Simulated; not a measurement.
# MgO (P6_3mc): from the cell to its phonons, part 2 of 2

Aim: the phonons of MgO (P6_3mc) at a cell relaxed beforehand at this level. After the zone centre comes a 3×3×2 q mesh on a 9×9×6 k mesh.

DFT PBEsol, scalar-relativistic, plane waves, PAW; PAW set soft_1.

So far. Step 2 (Zone-centre response): Before it was imposed, the acoustic sum rule was missed by 7.8e-5 eV/Å² and the charge sum rule by 0.0016 e. Small misses are needed for a sound result but don't prove that mesh and cutoff are converged. The lowest optical mode is real, 191 cm⁻¹.

## (3) Response at finite wavevector

Stability and thermal properties need the whole zone. Linear response on a 3×3×2 q mesh gives force constants as far as a supercell of that size would, and the tensors from the zone-centre run are typed in so that the long-range dipole term is interpolated apart.

Input file input.yaml:

```yaml
crystal:
  lattice:
    - [3.3032685815, 0.0, 0.0]
    - [-1.6516342908, 2.8607145071, 0.0]
    - [0.0, 0.0, 5.0201178045]
  atoms:
    - { symbol: Mg, position: [0.3333333333, 0.6666666667, 0.0037098154] }
    - { symbol: Mg, position: [0.6666666667, 0.3333333333, 0.5037098154] }
    - { symbol: O, position: [0.3333333333, 0.6666666667, 0.4008901846] }
    - { symbol: O, position: [0.6666666667, 0.3333333333, 0.9008901846] }
kpoints:
  mp_grid: { grid: [9, 9, 6] }
hamiltonian:
  xc: pbesol
  pseudopotentials: { kind: paw, paw: { folder: soft_1 }, xc_functional: pbe }
scf:
  occupations: { method: fixed }
output:
  eigenvalues: true
phonons:
  method: dfpt
  qmesh: [3, 3, 2]
  temperatures: { t_max: 1000, t_step: 50 }
  qpath:
    path:
      - [[0.0, 0.0, 0.0], [0.5, 0.0, 0.0], [0.33333333, 0.33333333, 0.0], [0.0, 0.0, 0.0], [0.0, 0.0, 0.5], [0.5, 0.0, 0.5], [0.33333333, 0.33333333, 0.5], [0.0, 0.0, 0.5]]
      - [[0.5, 0.0, 0.5], [0.5, 0.0, 0.0]]
      - [[0.33333333, 0.33333333, 0.5], [0.33333333, 0.33333333, 0.0]]
    npoints: 10
  non_analytic_term:
    high_frequency_dielectric_tensor: [[3.0254, 0.0, 0.0], [0.0, 3.0254, 0.0], [0.0, 0.0, 3.1358]]
    born_effective_charges:
      - { species: Mg, tensor: [[1.7972, 0.0, 0.0], [0.0, 1.7972, 0.0], [0.0, 0.0, 1.9044]] }
      - { species: Mg, tensor: [[1.7972, 0.0, 0.0], [0.0, 1.7972, 0.0], [0.0, 0.0, 1.9044]] }
      - { species: O, tensor: [[-1.7972, 0.0, 0.0], [0.0, -1.7972, 0.0], [0.0, 0.0, -1.9044]] }
      - { species: O, tensor: [[-1.7972, 0.0, 0.0], [0.0, -1.7972, 0.0], [0.0, 0.0, -1.9044]] }
    source: "zone-centre run at this cell"
```

The run is started by

```bash
$ dft run input.yaml --threads 4 --pin off --max-ram 16384MiB --backend cpu --events-out ev --progress --plain --runs-dir out
```

Numbers of over 12 decimals in the logs are rounded to 6 here.

Output:

```text
Warning: phonons: the dynamical matrix that this run interpolates holds no multipole term above the dipole-dipole one, and a site of this crystal is no centre of inversion, so its interpolated transverse optical and acoustic branches and sound speeds can stay off near Gamma, and the density of states and the thermodynamics with them. What a run solves at a wave vector of phonons.qpoints, Gamma apart, where the deck admits one, is free of this, and under fd what a larger phonons.supercell samples
[...]
Crystal: 4 atoms, lattice volume = 47.439 Å³
Basis set: ecut = 420 eV, 929 PW (Γ), exchange–correlation on 48×48×72 points (8 copies of the dense FFT grid, shifted against one another)
Bands: 20, of which v1, the nominal top of the filled ones, is band 16 counted from 1 (15 counted from 0)
Symmetry: 12 space group operations
k-points: 48 of 486 (time reversal used)
[...]
SCF iter   1: F=—  HF=-4951.596447 eV  |F-HF|=—  |Δ(HF+E_count)|=         —  Δρ=6.73e-2  dr2=1.65e0  ethr=3.10e-3  ⟨swp⟩=4.6  Hψ=4351  notcnv=0  defer=96
[...]
SCF iter  10: F=-4951.282411 eV  HF=-4951.282411 eV  |F-HF|=1.82e-12  |Δ(HF+E_count)|=  7.28e-11  Δρ=8.35e-8  dr2=2.99e-12  ethr=1.00e-12  ⟨swp⟩=7.3  Hψ=5299  notcnv=0
SCF 1 converged in 10 iterations: F = -4951.282411 eV  dr2 = 2.99e-12
[...]
NSCF: frozen V_eff on 48 k-points
[...]
DFPT response loops at q = (0, 0, 0) (fractional): preconditioner auto → Resta (q_TF=auto, 2.555 Å⁻¹)  ε∞=4.2 (no band partly filled); β = 1.00, the filter's whole step (`scf.mixing.beta` (0.50) is not read by the response loops at its default; to damp them type it under 1.00, their step now; it binds the ground state too); Broyden in place of MSR1
[...]
SCF converged after 10 iterations
Free energy (F): -4951.282411 eV
[...]
Internal energy: -4951.282411 eV  (E = F + TS)
E sigma→0 (E₀):  -4951.282411 eV
Fermi energy:    4.806007 eV
[...]
--- Band table (eV; the first three rows and the last of 48) ---
  k-point 0: bands = [... 12 lower, 4.0805, 4.4054, 4.4054, 4.8060, 8.1656, 13.2006, 14.9574, 18.8469]
  k-point 1: bands = [... 12 lower, 4.1014, 4.3827, 4.3827, 4.4088, 8.6103, 12.7066, 15.4750, 18.8619]
  k-point 2: bands = [... 12 lower, 4.1592, 4.1592, 4.3213, 4.3213, 9.5718, 11.7540, 16.5303, 18.9867]
  k-point 47: bands = [... 12 lower, 2.7066, 2.7066, 4.4315, 4.4315, 13.1397, 13.1397, 14.5967, 14.5967]
--- Phonons (Γ-DFPT): 4 representative perturbations + reference (Σ response iterations 14) ---
  ASR residual: 7.984e-5 → 0.000e0 eV/Å²; symmetrization residual: 2.363e-6 eV/Å²
  ASR residual per site (eV/Å²): 3.29e-5 3.29e-5 7.98e-5 7.98e-5
[...]
--- Phonons (arbitrary-q DFPT): 6 irreducible q on the 3×3×2 mesh ---
  q = [0.0000, 0.0000, 0.0000] (star 1, of the zone-centre solve; hermiticity 4.09e-7, symmetrization 8.02e-11): -0.00 0.00 0.00 190.84 190.84 429.97 431.17 516.87 516.87 517.10 519.75 519.75
  q = [0.0000, 0.0000, -0.5000] (star 1, 4 solved perturbations in 404 linear systems a pass and spin channel, the states on 140 of 486 k-point pairs; hermiticity 2.64e-7, symmetrization 1.01e-9): 137.03 137.03 137.03 137.03 251.31 251.31 518.07 518.07 518.07 518.07 617.28 617.28
  q = [0.0000, 0.3333, 0.0000] (star 6, 12 solved perturbations on 270 of 486 k-point pairs; hermiticity 5.85e-7, symmetrization 8.63e-8): 125.27 180.34 255.42 294.41 353.99 399.70 446.88 478.69 513.33 522.86 529.19 632.64
[...]
sum rule: each row above includes the acoustic sum rule's correction from the zone centre's row sums; it moved no ω² by more than (1.16 cm⁻¹)²
  mesh force constants: q→R imaginary residual 0.00e0; ASR residual 7.984e-5 → 0.000e0 eV/Å²; symmetrization residual 1.066e-14 eV/Å²
  interpolated dispersion: 94 rows × 12 modes
  density of states and harmonic sums: on the 21×21×12 q-mesh, interpolated from the force constants of a 3×3×2 supercell (with the dipole–dipole term of supplied tensors)
  largest difference from the sums on the solved wave vectors: F 3.00e-2 eV, S 4.45e-5 and C_V 1.41e-5 eV/K
  zero-point energy: 0.293010 eV/cell   skipped modes (ω ≤ 0): 3   left out of the sums: 4.72e-5 of the cell's modes: C_V's classical limit lies that fraction below 3 k_B per atom; for a crystal, a wire or a layer, F and S can be off by more, and a phonons.interpolated_qmesh denser along its periods is the remedy for the sampling
```

Run time: 2.9 min. Hardware: 4 threads of Arm Neoverse V1, shared host; peak memory 0.87 GiB.

This step gave:

| Quantity | Value |
| --- | --- |
| sum-rule residual before enforcement | 7.98e-5 eV/Å² |
| lowest frequency on the path | 0 cm⁻¹ |
| highest frequency on the path or at a solved wavevector | 706.9 cm⁻¹ |
| lowest mode on the q mesh (acoustic modes at Γ apart) | 125.3 cm⁻¹ |

Frequencies (cm⁻¹) solved at each irreducible wavevector; negative means imaginary. Frequencies by wavevector, by row:

```csv
q in reciprocal lattice units,star,mode 1,mode 2,mode 3,mode 4,mode 10,mode 11,mode 12
0 0 0,1,0,0,0,190.8,517.1,519.8,519.8
0 0 -0.5,1,137,137,137,137,518.1,617.3,617.3
0 0.3333 0,6,125.3,180.3,255.4,294.4,522.9,529.2,632.6
0 0.3333 -0.5,6,177.1,177.1,204.7,204.7,518,592.4,592.4
0.3333 0.3333 0,2,260.4,280.9,280.9,365,515.1,530.1,547.7
0.3333 0.3333 -0.5,2,142.8,142.8,331.3,331.3,513.5,539.2,539.2
```

Interpolated from a 3×3×2 q mesh, with the LO-TO term (at Γ the limit along the path; where Γ stands inside the path, tables give the limit on arrival). The phonon branches at the labelled points (cm⁻¹):

```csv
point,branch 1,branch 2,branch 3,branch 4,branch 9,branch 10,branch 11,branch 12
Γ,0,0,0,191,517,517,520,707
halfway,103,137,229,231,516,522,531,664
M,144,234,283,328,508,524,546,558
halfway,202,247,310,332,518,521,538,551
K,260,281,281,365,515,515,530,548
halfway,144,157,244,264,521,524,529,648
Γ,0,0,0,191,517,517,520,707
halfway,75,75,128,177,519,519,564,649
A,137,137,137,137,518,518,617,617
halfway,182,182,184,184,518,518,612,612
L,172,172,224,224,517,517,541,541
halfway,154,154,278,278,522,522,538,538
H,143,143,331,331,514,514,539,539
halfway,173,173,217,217,521,521,603,603
A,137,137,137,137,518,518,617,617
jump to L,172,172,224,224,517,517,541,541
halfway,171,188,251,267,511,522,545,550
M,144,234,283,328,508,524,546,558
jump to H,143,143,331,331,514,514,539,539
halfway,205,205,284,369,515,515,533,545
K,260,281,281,365,515,515,530,548
```

Tetrahedra on a 21×21×12 mesh, mean over bins of 10 cm-1. Interpolated from a 3×3×2 q mesh. Phonon density of states against wavenumber; read off at these points:

```csv
wavenumber (cm⁻¹),phonon density of states (1/cm⁻¹/cell)
5,1.0e-5
35,6.1e-4
75,0.00288
105,0.00601
135,0.0127
155,0.0256
175,0.0217
205,0.0216
235,0.0212
275,0.0193
305,0.0156
335,0.0135
375,0.0115
405,0.0160
435,0.0166
475,0.0410
485,0.0447
505,0.0177
525,0.112
535,0.0462
575,0.0123
605,0.00941
635,0.00707
675,0.00315
705,9.0e-5
```

The partial phonon density of states has structure finer than the step of the table below, so its rows give means over 25 cm⁻¹, whole bins alone (the curve runs from -10 to 736 cm⁻¹). Peaks (cm⁻¹: height): Mg 158.9: 0.0170, 482.7: 0.0137, 520.2: 0.0425; O 482.7: 0.0286, 520.2: 0.0879.

Phonopy on the run's constants, 19x19x11 mesh, Gaussian sigma 5.3 cm-1. Interpolated from a 3×3×2 q mesh. Table of partial phonon density of states by wavenumber; means over each step; values in 1/cm⁻¹/cell:

```csv
wavenumber (cm⁻¹),Mg,O
25,2.3e-4,1.5e-4
50,8.1e-4,5.3e-4
75,0.00175,0.00112
100,0.00356,0.00224
125,0.00661,0.00401
150,0.0141,0.00825
175,0.0139,0.00789
200,0.0146,0.00790
225,0.0143,0.00733
250,0.0130,0.00637
275,0.0129,0.00595
300,0.0111,0.00479
325,0.00993,0.00401
350,0.00816,0.00370
375,0.00837,0.00363
400,0.0121,0.00327
425,0.0124,0.00319
450,0.0123,0.00978
475,0.0131,0.0250
500,0.0117,0.0248
525,0.0270,0.0612
550,0.00469,0.0182
575,0.00349,0.00904
600,0.00330,0.00661
625,0.00285,0.00500
650,0.00219,0.00356
675,0.00123,0.00193
700,3.0e-4,4.6e-4
```

Symmetry leaves 6 wavevectors to solve. The lowest mode among them, the acoustic zeros apart, lies at q = (0, 0.333, 0) and is real, 125 cm⁻¹.

## (4) Finite displacements in a supercell

Finite displacements in a 2×2×2 supercell give force constants from forces alone. They are exact at the wavevectors that the supercell holds, where they check the linear-response result.

Edit input.yaml of step 3 so:

```diff
@@ -11,3 +11,3 @@
 kpoints:
-  mp_grid: { grid: [9, 9, 6] }
+  mp_grid: { grid: [10, 10, 6] }
 hamiltonian:
@@ -20,4 +20,4 @@
 phonons:
-  method: dfpt
-  qmesh: [3, 3, 2]
+  method: fd
+  supercell: [2, 2, 2]
   temperatures: { t_max: 1000, t_step: 50 }
```

Output:

```text
[...]
Crystal: 32 atoms, lattice volume = 379.509 Å³
Basis set: ecut = 420 eV, 7389 PW (Γ), exchange–correlation on 90×90×144 points (8 copies of the dense FFT grid, shifted against one another)
Bands: 160, of which v1, the nominal top of the filled ones, is band 128 counted from 1 (127 counted from 0)
Symmetry: 96 space group operations
k-points: 10 of 75 (time reversal used)
[...]
SCF iter   1: F=—  HF=-39610.259182 eV  |F-HF|=—  |Δ(HF+E_count)|=         —  Δρ=4.87e-8  dr2=6.25e-12  ethr=1.00e-12  ⟨swp⟩=3.0  Hψ=3943  notcnv=0
[...]
SCF iter   2: F=-39610.259182 eV  HF=-39610.259182 eV  |F-HF|=0.00e0  |Δ(HF+E_count)|=  1.46e-11  Δρ=2.25e-8  dr2=1.81e-12  ethr=1.00e-12  ⟨swp⟩=3.0  Hψ=3760  notcnv=0
SCF 1 converged in 2 iterations: F = -39610.259182 eV  dr2 = 1.81e-12
[...]
Symmetry: 2 space group operations
k-points: 24 of 75 (time reversal used)
iter 1 solved again at ethr=5.58e-9 eV; its pass at ethr=3.10e-3 eV (dr2=1.43e-5 eV) is discarded
[...]
SCF iter   9: F=-39610.259142 eV  HF=-39610.259142 eV  |F-HF|=0.00e0  |Δ(HF+E_count)|=  7.28e-12  Δρ=2.24e-8  dr2=1.32e-12  ethr=1.00e-12  ⟨swp⟩=4.0  Hψ=14835  notcnv=0
SCF 2 converged in 9 iterations: F = -39610.259142 eV  dr2 = 1.32e-12
[...]
SCF iter   8: F=-39610.259142 eV  HF=-39610.259142 eV  |F-HF|=1.46e-11  |Δ(HF+E_count)|=    0.00e0  Δρ=4.98e-8  dr2=3.54e-12  ethr=1.00e-12  ⟨swp⟩=4.0  Hψ=12867  notcnv=0
SCF 3 converged in 8 iterations: F = -39610.259142 eV  dr2 = 3.54e-12
[...]
SCF iter   8: F=-39610.259143 eV  HF=-39610.259143 eV  |F-HF|=0.00e0  |Δ(HF+E_count)|=  3.64e-11  Δρ=4.05e-8  dr2=5.03e-12  ethr=1.00e-12  ⟨swp⟩=5.0  Hψ=14688  notcnv=0
SCF 4 converged in 8 iterations: F = -39610.259143 eV  dr2 = 5.03e-12
[...]
SCF iter   8: F=-39610.259144 eV  HF=-39610.259144 eV  |F-HF|=0.00e0  |Δ(HF+E_count)|=  2.91e-11  Δρ=4.78e-8  dr2=3.15e-12  ethr=1.00e-12  ⟨swp⟩=4.9  Hψ=13331  notcnv=0
SCF 5 converged in 8 iterations: F = -39610.259144 eV  dr2 = 3.15e-12
SCF converged after 2 iterations
Free energy (F): -39610.259182 eV
[...]
Internal energy: -39610.259182 eV  (E = F + TS)
E sigma→0 (E₀):  -39610.259182 eV
Fermi energy:    4.806003 eV
[...]
--- Forces (eV/Å), atoms counted from 1 ---
  atom   1  Mg    -0.00000000     0.00000000     0.00002640
  atom   2  Mg     0.00000000    -0.00000000     0.00002640
  atom   3  O      0.00000000    -0.00000000    -0.00002631
  atom   4  O     -0.00000000     0.00000000    -0.00002631
  atom   5  Mg     0.00000000     0.00000000     0.00002640
  atom   6  Mg    -0.00000000    -0.00000000     0.00002640
  atom   7  O      0.00000000    -0.00000000    -0.00002631
  atom   8  O     -0.00000000     0.00000000    -0.00002631
  atom   9  Mg     0.00000000     0.00000000     0.00002640
  atom  10  Mg    -0.00000000    -0.00000000     0.00002640
  atom  11  O      0.00000000    -0.00000000    -0.00002631
  atom  12  O     -0.00000000     0.00000000    -0.00002631
  atom  13  Mg     0.00000000     0.00000000     0.00002640
  atom  14  Mg     0.00000000    -0.00000000     0.00002640
  atom  15  O      0.00000000    -0.00000000    -0.00002631
  atom  16  O     -0.00000000    -0.00000000    -0.00002631
  atom  17  Mg     0.00000000     0.00000000     0.00002640
  atom  18  Mg    -0.00000000    -0.00000000     0.00002640
  atom  19  O      0.00000000     0.00000000    -0.00002631
  atom  20  O     -0.00000000    -0.00000000    -0.00002631
  atom  21  Mg     0.00000000     0.00000000     0.00002640
  atom  22  Mg    -0.00000000    -0.00000000     0.00002640
  atom  23  O      0.00000000     0.00000000    -0.00002631
  atom  24  O     -0.00000000    -0.00000000    -0.00002631
  atom  25  Mg     0.00000000     0.00000000     0.00002640
  atom  26  Mg    -0.00000000    -0.00000000     0.00002640
  atom  27  O      0.00000000     0.00000000    -0.00002631
  atom  28  O     -0.00000000    -0.00000000    -0.00002631
  atom  29  Mg     0.00000000     0.00000000     0.00002640
  atom  30  Mg    -0.00000000    -0.00000000     0.00002640
  atom  31  O      0.00000000     0.00000000    -0.00002631
  atom  32  O     -0.00000000    -0.00000000    -0.00002631
  max |Σ_I F_I| component: 1.43e-6 eV/Å
--- Band table (eV; the first three rows and the last of 10) ---
  k-point 0: bands = [... 124 lower, 4.3205, 4.4054, 4.4054, 4.8060, 8.1656, 10.6709, 10.6709, 12.0407, ... 28 higher]
  k-point 1: bands = [... 124 lower, 4.3213, 4.3827, 4.3827, 4.4088, 8.6103, 9.5718, 11.7540, 12.0038, ... 28 higher]
  k-point 2: bands = [... 124 lower, 4.2485, 4.3350, 4.4112, 4.7720, 8.6465, 10.8832, 10.8832, 11.8629, ... 28 higher]
  k-point 9: bands = [... 124 lower, 4.4309, 4.4528, 4.5381, 4.5381, 10.6162, 10.6162, 11.0424, 11.0424, ... 28 higher]
--- Phonons: 4 displaced members + reference (amplitude 0.0025 Å, Σ member SCF iterations 33) ---
  symmetry images taken by strict's conditions (phonons.symmetry_images: auto; settled by no image being taken that strict refuses)
  ASR residual: 1.589e-3 → 0.000e0 eV/Å²; symmetrization residual: 7.456e-5 eV/Å²
  largest component of a force at the reference: 2.6e-5 eV/Å
  ASR residual per site (eV/Å²): 1.59e-3 1.59e-3 6.21e-4 6.21e-4
[...]
```

The job ended after 2.6 min (4 threads; peak memory 2 GiB).

Numbers from this step:

* atoms in the supercell: 32
* sum-rule residual before enforcement: 0.001589 eV/Å²

Interpolated from a 2×2×2 supercell, rough between the solved points, with the LO-TO term (at Γ the limit along the path; where Γ stands inside the path, tables give the limit on arrival). Phonon branches along the path, in cm⁻¹:

```csv
point,branch 1,branch 2,branch 3,branch 4,branch 9,branch 10,branch 11,branch 12
Γ,0,0,0,191,517,517,520,707
halfway,101,144,232,236,516,521,526,662
M,144,234,273,328,512,524,542,558
halfway,200,246,303,333,517,519,537,547
K,253,279,279,369,507,507,538,543
halfway,140,164,250,272,520,523,524,645
Γ,0,0,0,191,517,517,520,707
halfway,75,75,128,177,519,519,564,649
A,137,137,137,137,518,518,617,617
halfway,178,178,184,184,518,518,610,610
L,167,167,222,222,518,518,538,538
halfway,154,154,280,280,519,519,533,533
H,147,147,337,337,506,506,534,534
halfway,169,169,218,218,521,521,600,600
A,137,137,137,137,518,518,617,617
jump to L,167,167,222,222,518,518,538,538
halfway,171,184,250,260,514,522,541,548
M,144,234,273,328,512,524,542,558
jump to H,147,147,337,337,506,506,534,534
halfway,206,206,281,377,508,508,536,539
K,253,279,279,369,507,507,538,543
```

Tetrahedra on a 22×22×12 mesh, mean over bins of 10 cm-1. Interpolated from a 2×2×2 supercell, rough between the solved points. Table of phonon density of states by wavenumber; read off at these points:

```csv
wavenumber (cm⁻¹),phonon density of states (1/cm⁻¹/cell)
5,1.0e-5
25,2.7e-4
55,0.00154
75,0.00288
105,0.00619
125,0.00995
145,0.0213
155,0.0270
175,0.0213
195,0.0211
225,0.0220
245,0.0204
275,0.0190
295,0.0155
315,0.0131
345,0.0124
365,0.0118
395,0.0163
415,0.0165
435,0.0163
465,0.0313
485,0.0495
515,0.122
535,0.0463
565,0.0132
585,0.0105
605,0.0089
635,0.00672
655,0.00505
685,0.00195
705,8.0e-5
```

At Γ the two methods differ by at most 0.0 cm⁻¹.

## (5) Results

| Item | Value |
| --- | --- |
| space group (within 0.01 Å) | P6_3mc |
| volume per atom | 11.9 Å³ |
| gap on the k-mesh | 3.36 eV |
| highest optical mode at the zone centre (no LO-TO term) | 520 cm⁻¹ |
| top of the zone-centre spectrum with the field | 707 cm⁻¹ |
| lowest optical zone-centre mode | 191 cm⁻¹ |
| mean high-frequency dielectric constant | 3.06 |
| mean static dielectric constant | 6.17 |
| largest Born charge (third of the trace) | 1.83 e |
| lowest mode on the q mesh (acoustic modes at Γ apart) | 125 cm⁻¹ |
| highest frequency on the path or at a solved wavevector | 707 cm⁻¹ |
| imaginary modes on the 3×3×2 q mesh | none |

What this shows: The structure is a minimum as far as tested: no mode is imaginary at the 6 irreducible wavevectors of the 3×3×2 mesh, and the softest away from the acoustic zeros lies at 125 cm⁻¹. Without the field, the optical modes at Γ span 191 to 520 cm⁻¹. With the macroscopic field of the longitudinal modes the top of the zone-centre spectrum lies at 707 cm⁻¹, against 520 cm⁻¹ without it. Lattice motion raises the mean dielectric constant from 3.062 to 6.174. The strongest infrared line is at 520 cm⁻¹. Finite displacements and linear response differ by 0.0 cm⁻¹ in the highest zone-centre mode. The program warns that the interpolation holds no quadrupole term, so branches close to Γ can be off in this crystal. The PAW files were made for PBE and serve the other functionals too. These are harmonic frequencies at zero temperature: anharmonic shifts, linewidths and thermal expansion are left out.

[Logs are printed without paths, hosts, clocks, repeated set-up lines and the standing remarks that a program may print on its own settings, such as how far it seeks lower states.]

[Hosts, paths, dates, database ids (printed as entryN), source tags and the programs' standing remarks are cut or masked in the printed files.]
